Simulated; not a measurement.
# Al2O3 (R-3c): B_i (void), q = +1, part 2 of 2

One charge state (+1) of a interstitial in Al2O3 (R-3c), run in a cell of 80 host atoms with 1 B put in.

Plane-wave PAW DFT, PBEsol; relaxation and single points of a defect supercell at fixed charge in a uniform background.

So far. Step 2 (Geometry, PBEsol): Among the atoms that came to bonding distance: O47–B81 1.47 Å (from 1.93).

**3. Single point**

Level of this step: plane-wave PAW DFT, PBEsol; single point of a charged defect supercell on the structure relaxed with PBEsol; PAW set soft_1.

Defect states can disperse in a cell of this size, so the energy is taken again at a 2×2×2 shifted mesh, on the relaxed structure. This run also reports how far each state near the gap is spread.

The sampling is now a 2×2×2 shifted mesh.

The input, qp1.point/input.yaml:

```yaml
crystal:
  checkpoint: "../qp1.relax.run"
  host: checkpoint
total_charge: 1
basis:
  ecutwfc: 420
  xc_grid: 2
hamiltonian:
  xc: pbesol
  pseudopotentials: { kind: paw, paw: { folder: soft_1 }, xc_functional: pbe }
kpoints:
  mp_grid: { grid: [2, 2, 2], shift: [0.5, 0.5, 0.5] }
scf:
  occupations: { method: fermi_dirac, width: 0.01 }
  max_iter: 60
output:
  forces: true
  eigenvalues: true
  charged_corrections:
    epsilon: [3.29, 3.29, 3.26]
    static_epsilon: [9.66, 9.66, 11.75]
    defect_position: [0.494839, 0.495925, 0.009237]
  eigenstates: { localisation: true }
  populations: true
  band_densities: [{ bands: [v1, v1] }, { bands: [c1, c1] }]
  write_density: true
  write_potential: true
  volumetric_format: npy
checkpoint:
  read: "../qp1.relax.run"
  write: "../qp1.point.run"
  compress: false
  write_wavefunctions: false
  write_every: 100000
```

The run is started by

```
$ dft run input.yaml --threads 4 --pin off --max-ram 7536MiB --backend cpu --events-out ev --progress --plain --runs-dir out
```

Numbers of over 12 decimals in the logs are rounded to 6 here.

The program printed:

```text
[...]
crystal.checkpoint: the structure is that of <dir>, a `relax` run, at its step 14: its result, under pbesol at a charge of 1 e; 81 atoms read, 0 with a starting moment; crystal.structure_sha256 for this input is
[...]
Crystal: 81 atoms, lattice volume = 684.717 Å³
Basis set: ecut = 420 eV, 13355 PW (Γ), exchange–correlation on 144×144×144 points (8 copies of the dense FFT grid, shifted against one another)
Bands: 274, of which v1, the nominal top of the filled ones, is band 193 counted from 1 (192 counted from 0)
Symmetry: 1 space group operations
[...]
k-points: 4 of 8 (time reversal used)
[...]
iter 1 solved again at ethr=4.17e-7 eV; its pass at ethr=3.10e-3 eV (dr2=1.61e-3 eV) is discarded
[...]
SCF iter   6: F=-43988.530369 eV  HF=-43988.530369 eV  |F-HF|=2.80e-9  |Δ(HF+E_count)|=   1.17e-7  Δρ=2.32e-6  dr2=2.89e-8  ethr=2.59e-11  ⟨swp⟩=12.8  Hψ=7636  notcnv=0
SCF 1 converged in 6 iterations: F = -43988.530369 eV  dr2 = 2.89e-8
[...]
SCF converged after 6 iterations
Free energy (F): -43988.530369 eV
[...]
Internal energy: -43988.530369 eV  (E = F + TS)
E sigma→0 (E₀):  -43988.530369 eV
Fermi energy:    12.539158 eV
[...]
--- Forces (eV/Å), atoms counted from 1 ---
  atom   1  Al     0.00314473     0.02272852     0.01492131
  atom   2  Al     0.00342056     0.01704921    -0.01438376
  [... 7 atoms left out ...]
  atom  10  O     -0.00941974    -0.00908702    -0.04908963
  [... 1 atom left out ...]
  atom  12  Al     0.00263950    -0.00815283     0.02132114
  [... 11 atoms left out ...]
  atom  24  Al     0.01910259     0.00022222    -0.00275082
  [... 3 atoms left out ...]
  atom  28  O     -0.03162434     0.03882004     0.02977629
  [... 7 atoms left out ...]
  atom  36  O      0.00950549     0.01000231    -0.00422396
  [... 10 atoms left out ...]
  atom  47  O      0.02428255    -0.04096556    -0.03537309
  [... 11 atoms left out ...]
  atom  59  O      0.01158474    -0.01908672    -0.04195621
  [... 3 atoms left out ...]
  atom  63  Al     0.00435274    -0.01058082    -0.06397908
  [... 11 atoms left out ...]
  atom  75  O      0.00081194     0.04065404     0.02359831
  [... 5 atoms left out ...]
  atom  81  B     -0.00981678     0.01931728     0.06946276
  max |Σ_I F_I| component: 9.09e-5 eV/Å
[...]
F Makov-Payne    = n/a  (the rows are of the electrons' constant alone; dft place-levels tells what screens the charge)
[...]
--- Band table (eV) ---
[...]
[... further k-points left out ...]
--- Löwdin populations: 81 sites ---
  site symbol       q [e]
     0     Al      1.7072
     1     Al      1.7267
  [... 7 atoms left out ...]
     9      O      6.5974
  [... 1 atom left out ...]
    11     Al      1.7368
  [... 11 atoms left out ...]
    23     Al      1.7293
  [... 3 atoms left out ...]
    27      O      6.7790
  [... 7 atoms left out ...]
    35      O      6.7636
  [... 10 atoms left out ...]
    46      O      6.5876
  [... 11 atoms left out ...]
    58      O      6.5996
  [... 3 atoms left out ...]
    62     Al      1.8778
  [... 11 atoms left out ...]
    74      O      6.7810
  [... 5 atoms left out ...]
    80      B      3.0009
  spilling = 0.007827 (of n_electrons = 386.000000)
--- Band densities, each state counted as filled ---
  window                                       electrons  max residual (eV)  cut levels
  bands: [v1, v1]                               2.000000             2.5e-9           0
  bands: [c1, c1]                               2.000000             6.0e-5           0
```

Run time: 69 s. Hardware: 4 threads of Arm Neoverse V1, shared host; peak memory 3.6 GiB.

Under PBEsol at a 2×2×2 shifted mesh the largest force component on this structure is 0.07 eV/Å.

From eigenstates.tsv, first k-point; energies on the run's zero. The participation number counts the atoms that a state is spread over, of 81; bands count from 0.

```
spin  band  energy (eV)  occupation  participation  largest share on  share
both   187        7.408        2.00           32.7               O60   0.06
both   188        7.438        2.00           28.7               O50   0.08
both   189        7.463        2.00           35.6               O26   0.05
both   190        7.595        2.00           34.6               O75   0.07
both   191        7.629        2.00           28.0               O15   0.09
both   192       11.047        2.00            4.7               B81   0.40
both   193       13.955        0.00           73.6              Al23   0.03
both   194       15.249        0.00           64.3               B81   0.04
both   195       15.545        0.00           16.4               B81   0.16
both   196       16.073        0.00           46.8               B81   0.08
both   197       16.292        0.00           43.5               B81   0.06
```

Under PBEsol at the first k-point of a 2×2×2 shifted mesh, the highest filled state is spread over 5 of 81 atoms, and the lowest empty one, 2.91 eV above it, is spread over 74 of 81 atoms.

Valence electrons by atom (Löwdin), nearest atoms first, with the excess over far atoms of the same element, which can also hold differences between inequivalent host sites (the log counts sites from 0):

```
atom  distance from the centre (Å)  electrons  excess
 B81                          0.72      3.001       -
 O10                          1.60      6.597  -0.173
 O59                          1.70      6.600  -0.171
Al63                          1.91      1.878   0.143
Al12                          2.03      1.737   0.002
 O36                          2.07      6.764  -0.007
 O47                          2.17      6.588  -0.183
 O28                          2.22      6.779   0.009
```

Smooth density of the highest filled band in the bc plane at fractional x = 0.495, through the centre, with atoms of O and B within 0.45 Å of it.

Ten steps, logarithmic in the rise over the least value, from '_' (0.00 Å⁻³) to '@' (0.69 Å⁻³), each cell a mean:
```
__________________________::++****++--..__________________
____________________________::--==--::..__________________
________________________________......____________________
__________________________________..______________________
________________________________..--::____________________
__________________________________..::____________________
____________________________________....__________________
______________________________________..__________________
__________________________________________________________
__________________________________________________________
__________________________________________________________
__________________________________________________________
__________________________________________________________
__________________________________________________________
__________..::::..________________________________________
__________..--====..__..__________________________________
____..::..__--++##++::--..________....____________________
______::--__..--++******--______..::::____________________
________....________++**--__....__..::..__________________
__________________::====..======--..______________________
__________________::++**==######++--..____________________
__________________..--++**%%@@%%##++..____________________
____________________..::--%%@@@@%%**--____________________
________________________::++%%%%%%**==__..________________
```
Columns run along b (10.3 Å), rows up along c (10.3 Å). Atoms in or near the plane, at fractional coordinates: O at (0.11, 0.28), O at (0.13, 0.78), O at (0.62, 0.27), O at (0.63, 0.77), O at (0.33, 0.25), O at (0.38, 0.72), O at (0.87, 0.22), O at (0.88, 0.72), B at (0.43, 0.09).

Smooth density of the lowest empty band in the bc plane at fractional x = 0.495, through the centre, with atoms of O and B within 0.45 Å of it.

Ten steps, logarithmic in the rise over the least value, from '_' (0.01 × 1e-2 Å⁻³) to '@' (2.54 × 1e-2 Å⁻³), each cell a mean:
```
++++++++==--==++++++====++++==------::..--============++++
==========----==++**++==++++==--::::::::::--============++
--::::----==----==++++++++++==::....::--------============
::::====::--==--::::--==++++==..--==::::----::..::--======
::==##%%**::----..==++==--====::**%%**::----::..====::====
--::**@@%%++::--::++%%%%**::==::++%%@@##::----..**%%**----
====::++##++..----::##@@%%==::==::==####==::--::==%%%%**..
--====--::::__--==--::++##++::====--::--..::====::==****::
--========--::----==--::::::--========--::--======--......
======--======------==========++++====================----
++++==----======------======++++++==--==========++++++++==
++++==--------==------==++++++++++==------====++++++++++++
++++==--::..::--====--==++++++++++==--::::--==++++++++**++
++====--::..__::--======++++++========------========++++++
----::::::........==++++++++==--::::--==------============
::====::__..::==++====++++++==..====::--==--::::::----==--
::**%%##==__..++%%@@**==++++==::**%%##------::::==--::--::
..++@@@@##--__::##@@@@++--====::==%%@@**::--::::**%%**::::
--::==####==..----==**==..::----..--****--::--::++%%%%**..
--==------..::==++**++====++====--::..::..::----..==**++::
==++====++======++##%%%%######**++==----::--------::....::
++**++++++**++====++%%@@%%%%%%##**==----==--------------==
******++++****++--::++##%%##%%####++--::====--------====++
++****++====++++==--::==**++++**++++--..--====------==++++
```
Columns run along b (10.3 Å), rows up along c (10.3 Å). Atoms in or near the plane, at fractional coordinates: O at (0.11, 0.28), O at (0.13, 0.78), O at (0.62, 0.27), O at (0.63, 0.77), O at (0.33, 0.25), O at (0.38, 0.72), O at (0.87, 0.22), O at (0.88, 0.72), B at (0.43, 0.09).

Electrostatic potential energy in the bc plane at fractional x = 0.495, through the centre, with atoms of O and B within 0.45 Å of it. With pseudopotentials it is smooth inside the atoms' cores, unlike the true potential.

Ten even steps from '_' (-28 eV) to '@' (14 eV), each cell a mean:
```
@@@@@@@@@@%%%%%%%%##****##%%%%@@@@@@@@%%##%%%%%%****##%%@@
@@@@@@@@@@@@@@@@%%**++++++##%%@@@@@@@@@@@@@@%%%%**++++**##
%%@@@@@@@@@@@@@@@@##++++++++##@@@@@@@@@@@@@@@@@@##++++++**
####**##@@@@@@@@@@%%##++++++**%%****%%@@@@@@@@@@%%##++++++
%%++..__--%%@@@@@@##==++****####::__::**@@@@@@%%++++######
%%##::____==%%%%%%++____--%%%%%%++____..##%%%%##::__::**%%
%%%%##--..--%%%%%%%%::____++%%%%%%++....**%%@@%%++____::%%
##****####%%@@@@@@@@%%==--++%%##**######%%@@@@@@@@**----##
##++++++**%%@@@@@@@@@@@@@@%%%%**++++**%%@@@@@@@@@@@@@@%%%%
%%**++++++##%%@@@@@@@@@@@@@@@@##++++++**%%@@@@@@@@@@@@@@@@
@@%%**++++**%%@@@@@@@@@@@@@@@@@@##**++++##%%@@@@@@@@@@@@@@
@@@@%%%%####%%%%%%%%%%%%@@@@@@@@@@%%######%%%%%%##%%@@@@@@
@@@@@@@@@@%%@@%%%%**++**##%%@@@@@@@@@@%%%%%%%%##++++**%%@@
@@@@@@@@@@@@@@@@%%**++++++**%%@@@@@@@@@@@@@@%%##++++++**%%
%%@@@@@@@@@@@@@@@@##++++++++##@@@@@@@@@@@@@@@@%%**++++++**
##++++##@@@@@@%%##**##**++++**%%**##%%@@@@@@@@@@%%**++++**
##::__..++@@@@##::__--##########::__::##@@@@@@##==++######
%%++____..##@@%%==____--%%%%%%%%==____::##%%%%**..__::##%%
%%##**::..**@@@@%%==....##@@@@@@%%==....**%%%%%%--____--%%
**++**####%%@@@@@@%%++==**%%@@%%%%%%####%%@@@@@@%%++--==##
**++++++**%%@@@@@@%%++....==%%%%##****%%@@@@@@@@@@@@@@%%%%
##++++++++##@@@@@@%%**..____==%%**++++++##@@@@@@@@@@@@@@@@
@@##**++++**%%@@@@%%%%**..__::##%%**++++**%%@@@@@@@@@@@@@@
@@@@%%######%%%%%%%%%%%%##++**%%@@%%**++**##%%%%%%%%@@@@@@
```
Columns run along b (10.3 Å; values clipped at the 3rd and 97th percentile), rows up along c (10.3 Å). Atoms in or near the plane, at fractional coordinates: O at (0.11, 0.28), O at (0.13, 0.78), O at (0.62, 0.27), O at (0.63, 0.77), O at (0.33, 0.25), O at (0.38, 0.72), O at (0.87, 0.22), O at (0.88, 0.72), B at (0.43, 0.09).

From the caveats of place-levels on the PBEsol run of this state at a 2×2×2 shifted mesh, each cut to its opening words:

- charge +1: it parts from the run at its places by a charge that spreads by about 2.8 Å along one vector (1.4 Å or more is wide), by its potential at epsilon [3.29, 3.29, [...]
- charge +1: its displacements don't fall off away from the defect: farther atoms stand 0.037 Å off the host's places

**4. Summary of results**

| Quantity | Value |
| --- | --- |
| charge | +1 |
| total moment | none, the run has no spin polarisation |
| energy gained in the first finished relaxation of this state as set up | 6.14 eV, from the start as set up |
| largest displacement from the places given at the start | 0.72 Å |
| neighbours of B81 | O 1.47, O 1.57, O 1.61, Al 1.98, Al 2.36, Al 2.37, Al 2.38 Å |
| highest filled state at the first k-point | spread over 5 of 81 atoms |
| lowest empty state at the first k-point | 2.91 eV above it, spread over 74 of 81 atoms |

In words: At charge +1 the cell relaxes by 6.14 eV from its start (a figure that depends in part on that start) in its first finished relaxation; after the last one (PBEsol) atoms stand up to 0.72 Å from the places given at the start; at the first k-point the highest filled state is spread over 5 of 81 atoms and the lowest empty one lies 2.91 eV above it. place-levels (PBEsol) holds charge +1 at 0 μB, and puts (+2/+1) at 3.40 eV and (+1/0) at 5.72 eV (no change of the lowest state) above the valence top, with a gap of 6.04 eV. The energy fell by 6.139 eV from the randomly displaced start; against the sites as typed, B81 ends farthest off, by 0.72 Å, once the mean shift is taken out. B81 ends 0.72 Å from where it was put, so the defect's name tells the start alone. Against a neutral run at the same places, place-levels reads the difference in charge as wide (2.80 Å where it is widest against the cell, wide from 1.36 Å); the carrier so read can be that of either run. Limits: PBEsol makes the gap too small and tends to spread out bound carriers.

[Logs are printed without paths, hosts, clocks, repeated set-up lines and the standing remarks that a program may print on its own settings, such as how far it seeks lower states.]

[Hosts, paths, dates, database ids (printed as entryN), source tags and the programs' standing remarks are cut or masked in the printed files.]

[A defect's name tells the site on which it was built; relaxed atoms can leave that site.]

[For some hosts the program warned that the k-mesh of the response run may be too coarse for force constants and the static dielectric constant; such warnings are not shown here.]
